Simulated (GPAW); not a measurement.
## Local fields in the dielectric function of Cs2AgSbBr6 (Fm-3m)

Wanted: the dielectric function of Cs2AgSbBr6 (Fm-3m), with cost.

Method: LDA and many-body steps on it, plane waves, in GPAW 26.7.0.

Most raw output is cut from this account.

### 1. Starting point

The structure is cubic, space group Fm-3m (No. 225). The conventional cell has a = 11.379 Å, b = 11.379 Å, c = 11.379 Å, α = 90.00°, β = 90.00°, γ = 90.00°. Nearest to Cs lie 12 Br at 4.02 Å. Nearest to Ag lie 6 Br at 2.86 Å. Sb has 6 Br at 2.83 Å nearest. Br has 1 Sb at 2.83 Å and 1 Ag at 2.86 Å and 4 Cs at 4.02 Å nearest. Farther neighbours and most contacts between anions are not listed.

As a file:

```
Cs Ag Sb Br
1.0
     0.00000    5.68925    5.68925
     5.68925    0.00000    5.68925
     5.68925    5.68925    0.00000
Cs Ag Sb Br
2 1 1 6
Direct
  0.75000 0.75000 0.75000
  0.25000 0.25000 0.25000
  0.50000 0.50000 0.50000
  0.00000 0.00000 0.00000
  0.75155 0.24845 0.24845
  0.24845 0.24845 0.75155
  0.24845 0.75155 0.75155
  0.24845 0.75155 0.24845
  0.75155 0.24845 0.75155
  0.75155 0.75155 0.24845
```

The cell and positions are those that the Materials Project relaxed with its own functionals (PBE, PBE+U or r2SCAN), kept fixed. Spin-orbit coupling is left out unless a step names it.

### 2. Empty states on the mesh, 4×4×4 mesh, 489 bands

This step: GPAW 26.7.0; DFT, LDA, plane waves, PAW.

The sums over transitions need many empty states on a uniform mesh; this step solves for them.

The input, run.py:

```python
import json
import numpy as np
from gpaw.mpi import world
from gpaw import GPAW

calc = GPAW('gs.gpw').fixed_density(kpts={'size': (4, 4, 4), 'gamma': True},
    nbands=570,
    convergence={'bands': 489},
    txt='nscf.txt')
calc.write('full.gpw', mode='all')
res = {}
kpts = calc.get_ibz_k_points()
res['kpts'] = kpts
res['eigenvalues'] = [calc.get_eigenvalues(kpt=k) for k in range(len(kpts))]
res['n_electrons'] = calc.get_number_of_electrons()

if world.rank == 0:
    with open('result.json', 'w') as f:
        json.dump(res, f, default=lambda x: x.tolist())
```

Command:

```sh
> mpirun -n 4 gpaw python run.py
```

Run time: 12 min. Hardware: 4 MPI ranks of Arm Neoverse V1, shared host; peak memory 2.7 GiB; 49 min of CPU time.

Numbers from this step:

```
gap                                                           : 0.7528 eV
k of the valence top                                          : 0.5, 0.5, 0
k of the conduction bottom                                    : 0.5, 0.5, 0.5
least direct gap                                              : 1.919 eV
k points computed                                             : 8
lowest point of the top converged band, above the valence top : 60.5994 eV
```

On this mesh the gap is 0.753 eV.

### 3. RPA response

The response function is computed on a frequency grid, with local fields up to the given cutoff.

This step: linear response, RPA, on LDA, plane waves, PAW.

The input, run.py:

```python
import json
import numpy as np
from gpaw.mpi import world
from gpaw.response.df import DielectricFunction

df = DielectricFunction('full.gpw',
    ecut=50,
    nbands=489,
    eta=0.2,
    frequencies={'type': 'nonlinear', 'domega0': 0.05, 'omega2': 10.0},
    intraband=False,
    txt='df.txt')
res = {'optical': {}, 'eels': []}
for d in 'x':
    y0, y = df.get_dielectric_function(direction=d, xc='RPA', filename=None)
    res['optical'][d] = [y0.real, y0.imag, y.real, y.imag]
res['w'] = df.get_frequencies()
for q_c in [[0.25, 0, 0], [0.5, 0, 0], [0.75, 0, 0], [1.25, 0, 0]]:
    res['eels'].append(df.get_eels_spectrum(q_c=q_c, xc='RPA', filename=None))

if world.rank == 0:
    with open('result.json', 'w') as f:
        json.dump(res, f, default=lambda x: x.tolist())
```

Command:

```sh
> mpirun -n 4 gpaw python run.py
```

Run time: 9.1 min. Hardware: 4 MPI ranks; peak memory 8.7 GiB; 37 min of CPU time.

Numbers from this step:

```
ε at zero frequency           : 5.558
the same without local fields : 6.495
```

The static value is 5.56.

RPA, broadening 0.2 eV. The ε₂ by photon energy; read off at these points:

```csv
photon energy (eV),"xx, no local fields","xx, local fields"
0.0,0,0
1.0,0.349,0.271
2.0,4.97,4.00
2.6,7.34,6.07
3.0,6.62,5.48
4.0,3.30,3.00
5.0,1.49,1.69
6.0,2.16,1.68
7.0,3.92,2.80
7.2,3.79,2.82
8.0,2.75,2.23
9.0,2.80,1.94
10.0,2.82,2.02
11.0,1.97,1.59
12.0,1.95,1.37
13.0,2.58,1.29
13.4,2.58,1.26
14.0,2.09,1.27
15.0,1.34,1.21
16.0,0.972,1.03
17.0,0.780,0.874
18.0,0.552,0.693
19.0,0.443,0.487
20.0,0.486,0.506
21.0,0.399,0.466
22.0,0.346,0.453
23.0,0.245,0.435
24.0,0.224,0.357
25.0,0.196,0.349
26.0,0.163,0.305
27.0,0.147,0.270
28.0,0.121,0.273
29.0,0.105,0.234
30.0,0.108,0.218
31.0,0.111,0.204
32.0,0.129,0.200
33.0,0.0735,0.181
34.0,0.0625,0.137
35.0,0.0589,0.131
36.0,0.0475,0.104
37.0,0.0421,0.0902
38.0,0.0424,0.0906
39.0,0.0365,0.0707
```

The loss function, xx has structure finer than the step of the table below, so its rows give means over 1 eV, whole bins alone (the curve runs from 0 to 39.8 eV). Peaks (eV: height): 5.0: 0.417, 18.8: 1.24.

Optical limit, local fields. The loss function, xx by energy loss; means over each step:

energy loss (eV), loss function, xx and a bar:
```
        1       0.01 
        2       0.05 #
        3       0.14 ####
        4       0.28 #######
        5       0.33 #########
        6       0.18 #####
        7       0.25 ######
        8       0.36 #########
        9       0.40 ##########
       10       0.43 ###########
       11       0.57 ###############
       12       0.58 ###############
       13       0.60 ################
       14       0.63 #################
       15       0.73 ###################
       16       0.83 ######################
       17       0.96 #########################
       18       1.13 ##############################
       19       1.12 ##############################
       20       0.88 #######################
       21       0.87 #######################
       22       0.81 #####################
       23       0.84 ######################
       24       0.72 ###################
       25       0.68 ##################
       26       0.65 #################
       27       0.55 ###############
       28       0.55 ###############
       29       0.49 #############
       30       0.42 ###########
       31       0.39 ##########
       32       0.37 ##########
       33       0.37 ##########
       34       0.28 #######
       35       0.24 ######
       36       0.20 #####
       37       0.16 ####
       38       0.15 ####
       39       0.12 ###
```

RPA, local fields; q along the first reciprocal vector. Table of -Im 1/eps(q) by energy loss; read off at these points:

| energy loss (eV) | q = 0.239 1/A | q = 0.478 1/A | q = 0.717 1/A | q = 1.196 1/A |
| --- | --- | --- | --- | --- |
| 0.0 | 0 | 0 | 0 | 0 |
| 2.0 | 0.0296 | 0.00913 | 0.00487 | 0.00342 |
| 4.0 | 0.222 | 0.0860 | 0.0480 | 0.0291 |
| 4.6 | 0.315 | 0.111 | 0.0489 | 0.0273 |
| 6.0 | 0.225 | 0.240 | 0.199 | 0.0702 |
| 8.0 | 0.343 | 0.289 | 0.249 | 0.140 |
| 10.0 | 0.397 | 0.368 | 0.321 | 0.178 |
| 12.0 | 0.558 | 0.535 | 0.458 | 0.258 |
| 14.0 | 0.610 | 0.563 | 0.461 | 0.278 |
| 16.0 | 0.730 | 0.663 | 0.557 | 0.364 |
| 18.0 | 1.11 | 1.00 | 0.791 | 0.426 |
| 18.6 | 1.21 | 1.03 | 0.834 | 0.445 |
| 20.0 | 0.877 | 0.899 | 0.833 | 0.568 |
| 22.0 | 0.797 | 0.824 | 0.805 | 0.624 |
| 23.0 | 0.896 | 0.925 | 0.934 | 0.796 |
| 23.2 | 0.867 | 0.908 | 0.940 | 0.809 |
| 24.0 | 0.738 | 0.783 | 0.849 | 0.757 |
| 25.4 | 0.717 | 0.821 | 0.872 | 0.828 |
| 26.0 | 0.674 | 0.715 | 0.781 | 0.773 |
| 28.0 | 0.553 | 0.593 | 0.619 | 0.713 |
| 30.0 | 0.414 | 0.403 | 0.422 | 0.535 |
| 32.0 | 0.359 | 0.336 | 0.351 | 0.445 |
| 34.0 | 0.267 | 0.253 | 0.260 | 0.310 |
| 36.0 | 0.195 | 0.192 | 0.194 | 0.245 |
| 38.0 | 0.156 | 0.162 | 0.169 | 0.206 |

### 4. ALDA response

This step: linear response, ALDA, on LDA, plane waves, PAW.

run.py: that of step 3 with these lines changed.

```diff
@@ -14,7 +14,7 @@
 for d in 'x':
-    y0, y = df.get_dielectric_function(direction=d, xc='RPA', filename=None)
+    y0, y = df.get_dielectric_function(direction=d, xc='ALDA', filename=None)
     res['optical'][d] = [y0.real, y0.imag, y.real, y.imag]
 res['w'] = df.get_frequencies()
-for q_c in [[0.25, 0, 0], [0.5, 0, 0], [0.75, 0, 0], [1.25, 0, 0]]:
-    res['eels'].append(df.get_eels_spectrum(q_c=q_c, xc='RPA', filename=None))
+for q_c in [[0.75, 0, 0]]:
+    res['eels'].append(df.get_eels_spectrum(q_c=q_c, xc='ALDA', filename=None))
```

Command:

```sh
> mpirun -n 4 gpaw python run.py
```

Run time: 4.2 min. Hardware: 4 MPI ranks; peak memory 8.8 GiB.

This step gave:

| Item | Value |
| --- | --- |
| ε at zero frequency | 5.757 |
| the same without local fields | 6.495 |

The static value is 5.76.

### 5. RPA response, local-field cutoff (4×4×4 mesh, 489 bands, screening to 5 eV, broadening 0.2 eV)

This step: linear response, RPA, on LDA, plane waves, PAW.

run.py: that of step 4 with these lines changed.

```diff
@@ -6,3 +6,3 @@
 df = DielectricFunction('full.gpw',
-    ecut=50,
+    ecut=5,
     nbands=489,
@@ -14,3 +14,3 @@
 for d in 'x':
-    y0, y = df.get_dielectric_function(direction=d, xc='ALDA', filename=None)
+    y0, y = df.get_dielectric_function(direction=d, xc='RPA', filename=None)
     res['optical'][d] = [y0.real, y0.imag, y.real, y.imag]
@@ -18,3 +18,3 @@
 for q_c in [[0.75, 0, 0]]:
-    res['eels'].append(df.get_eels_spectrum(q_c=q_c, xc='ALDA', filename=None))
+    res['eels'].append(df.get_eels_spectrum(q_c=q_c, xc='RPA', filename=None))
```

Command:

```sh
> mpirun -n 4 gpaw python run.py
```

It took 3 min on 4 MPI ranks; peak memory 4.2 GiB.

This step gave:

- ε at zero frequency: 6.073
- the same without local fields: 6.495

The static value is 6.07.

RPA, broadening 0.2 eV. Table of ε₂ by photon energy; read off at these points:

```csv
photon energy (eV),"xx, no local fields","xx, local fields"
0.0,0,0
1.0,0.349,0.283
2.0,4.97,4.02
2.6,7.34,6.34
3.0,6.62,5.74
4.0,3.30,3.29
5.0,1.49,1.82
6.0,2.16,2.15
7.0,3.92,3.61
8.0,2.75,2.66
9.0,2.80,2.66
10.0,2.82,2.66
11.0,1.97,2.03
12.0,1.95,2.45
13.0,2.58,2.51
13.4,2.58,2.37
14.0,2.09,1.98
15.0,1.34,1.35
16.0,0.972,1.01
17.0,0.780,0.769
18.0,0.552,0.542
19.0,0.443,0.442
20.0,0.486,0.494
21.0,0.399,0.390
22.0,0.346,0.348
23.0,0.245,0.238
24.0,0.224,0.219
25.0,0.196,0.196
26.0,0.163,0.155
27.0,0.147,0.138
28.0,0.121,0.117
29.0,0.105,0.100
30.0,0.108,0.104
31.0,0.111,0.106
32.0,0.129,0.127
33.0,0.0735,0.0777
34.0,0.0625,0.0641
35.0,0.0589,0.0610
36.0,0.0475,0.0492
37.0,0.0421,0.0437
38.0,0.0424,0.0433
39.0,0.0365,0.0375
```

### 6. RPA response, fewer bands (4×4×4 mesh, 51 bands, screening to 50 eV, broadening 0.2 eV)

run.py: that of step 5 with these lines changed.

```diff
@@ -6,4 +6,4 @@
 df = DielectricFunction('full.gpw',
-    ecut=5,
-    nbands=489,
+    ecut=50,
+    nbands=51,
     eta=0.2,
@@ -17,3 +17,3 @@
 res['w'] = df.get_frequencies()
-for q_c in [[0.75, 0, 0]]:
+for q_c in []:
     res['eels'].append(df.get_eels_spectrum(q_c=q_c, xc='RPA', filename=None))
```

Command:

```sh
> mpirun -n 4 gpaw python run.py
```

It took 18 s on 4 MPI ranks; peak memory 7.5 GiB.

Numbers from this step:

- ε at zero frequency: 4.154
- the same without local fields: 4.892

### 7. RPA response, scissors (4×4×4 mesh, 489 bands, screening to 50 eV, broadening 0.2 eV)

run.py: that of step 6 with these lines changed.

```diff
@@ -7,3 +7,3 @@
     ecut=50,
-    nbands=51,
+    nbands=489,
     eta=0.2,
@@ -11,2 +11,3 @@
     intraband=False,
+    eshift=1.5,
     txt='df.txt')
```

Command:

```sh
> mpirun -n 4 gpaw python run.py
```

Wall time 1.8 min (4 MPI ranks); peak memory 8.8 GiB; 7.3 min of CPU time.

This step gave:

```yaml
eps_at_zero_frequency: 4.337
the_same_without_local_fields: 4.953
```

The static value is 4.34.

### 8. RPA response, no empty band (4×4×4 mesh, 46 bands, screening to 30 eV, broadening 0.2 eV)

run.py: that of step 7 with these lines changed.

```diff
@@ -6,4 +6,4 @@
 df = DielectricFunction('full.gpw',
-    ecut=50,
-    nbands=489,
+    ecut=30,
+    nbands=46,
     eta=0.2,
@@ -11,3 +11,2 @@
     intraband=False,
-    eshift=1.5,
     txt='df.txt')
```

Command:

```sh
> mpirun -n 4 gpaw python run.py
```

It took 7.3 s on 4 MPI ranks; peak memory 2.6 GiB.

Numbers from this step:

```yaml
eps_at_zero_frequency: 1
the_same_without_local_fields: 1
```

The run ended normally, though the input holds a fault or crude settings.

The fault put into this input: no empty band.

### 9. The runs together

Times are wall times on 4 MPI ranks of Arm Neoverse V1, shared host, good to a factor of about two.

| run | ε(0) | without local fields | time |
| --- | --- | --- | --- |
| RPA response | 5.56 | 6.49 | 9.1 min |
| ALDA response | 5.76 | 6.49 | 4.2 min |
| RPA response, local-field cutoff (4×4×4 mesh, 489 bands, screening to 5 eV, broadening 0.2 eV) | 6.07 | 6.49 | 3 min |
| RPA response, fewer bands (4×4×4 mesh, 51 bands, screening to 50 eV, broadening 0.2 eV) | 4.15 | 4.89 | 18 s |
| RPA response, scissors (4×4×4 mesh, 489 bands, screening to 50 eV, broadening 0.2 eV) | 4.34 | 4.95 | 1.8 min |

### 10. What came out

| Item | Value |
| --- | --- |
| RPA response | ε(0) 5.56 |
| ALDA response | ε(0) 5.76 |
| RPA response, local-field cutoff (4×4×4 mesh, 489 bands, screening to 5 eV, broadening 0.2 eV) | ε(0) 6.07 |
| RPA response, fewer bands (4×4×4 mesh, 51 bands, screening to 50 eV, broadening 0.2 eV) | ε(0) 4.15 |
| RPA response, scissors (4×4×4 mesh, 489 bands, screening to 50 eV, broadening 0.2 eV) | ε(0) 4.34 |

In the optical limit the electronic ε(0) is 5.56, against 6.49 without local fields. ALDA response: ε(0) = 5.76. RPA response, local-field cutoff (4×4×4 mesh, 489 bands, screening to 5 eV, broadening 0.2 eV): ε(0) = 6.07. RPA response, fewer bands (4×4×4 mesh, 51 bands, screening to 50 eV, broadening 0.2 eV): ε(0) = 4.15. RPA response, scissors (4×4×4 mesh, 489 bands, screening to 50 eV, broadening 0.2 eV): ε(0) = 4.34. ε(0) converges slowly with a Γ-centred mesh, and this one is not shown settled. Unless a shift is named, the levels are those of the density functional, and only a kernel with a long-range part can bind an exciton.

[Paths, hosts, dates, memory and timing lines, banners, echoed tables and standing remarks are left out of the program output.]

[Logs are printed without paths, hosts, clocks, repeated set-up lines and the standing remarks that a program may print on its own settings, such as how far it seeks lower states.]

[Runs of the session that timed out or met a known fault of the program may be left out.]

[Hosts, paths, dates, database ids (printed as entryN), source tags and the programs' standing remarks are cut or masked in the printed files.]
